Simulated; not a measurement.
BaTiO3 (Pm-3m): refractive index against wavelength

The refractive index of BaTiO3 (Pm-3m) below the direct gap (1.91 eV on the mesh) is read from one computed spectrum, n = √(Re ε).

Cell: a, b, c = 4.006, 4.006, 4.006 Å (primitive vectors), 5 atoms.

Method: PBE, independent particles, k-mesh 6×6×6 with interpolation inside its cells, Gaussian parameter 0.1 eV.

Launch of the response step: `dft run input.yaml --threads 4 --pin off --max-ram 8192MiB --backend cpu --events-out ev --progress --plain --runs-dir out`. The run took 10 s, on 4 threads of Intel(R) Xeon(R) Platinum 8488C (Sapphire Rapids) (shared host).

```tsv
wavelength (nm)	photon energy E (eV)	n
3000	0.413	2.6237
2000	0.620	2.6358
1550	0.800	2.6509
1310	0.946	2.6669
1064	1.165	?
```

In the single-oscillator model n² − 1 = E₀E_d/(E₀² − E²), so 1/(n² − 1) = E₀/E_d − E²/(E₀E_d) is linear in E².

Working, on the rows shown:

| x = E² (eV²) | y = 1/(n² − 1) |
| --- | --- |
| 0.170801 | 0.169958 |
| 0.384302 | 0.16814 |
| 0.639837 | 0.165913 |
| 0.895757 | 0.163603 |

Means: x̄ = 0.52267, ȳ = 0.1669. Σ(x − x̄)(y − ȳ) = -0.002593, Σ(x − x̄)² = 0.2959. Slope = -0.002593 / 0.2959 = -0.008765; intercept = ȳ − slope · x̄ = 0.17148. Turned back into n, the line misses the rows shown by at most 0.00025.

**Question.** Fill in the last column of the withheld row.

**Answer.** At x = 1.3578 the line gives y = 0.15958, that is 2.6956. The run gave 2.6982, so the extrapolation is off by 0.0026, 3 % of the range in the table.

Refitted with all rows, the slope is -0.009042 and the intercept 0.1716. These give E₀ = √(intercept/−slope) = 4.36 eV and E_d = E₀/intercept = 25.4 eV; E₀ is 2.3 times the direct gap. The electronic limit at long wavelengths, without lattice vibrations, is n = √(1 + 1/intercept) = 2.613. Excitons are left out and so are local fields; PBE gaps are as a rule too small. Spin-orbit coupling is left out.

[Logs are printed without paths, hosts, clocks, repeated set-up lines and the standing remarks that a program may print on its own settings, such as how far it seeks lower states.]
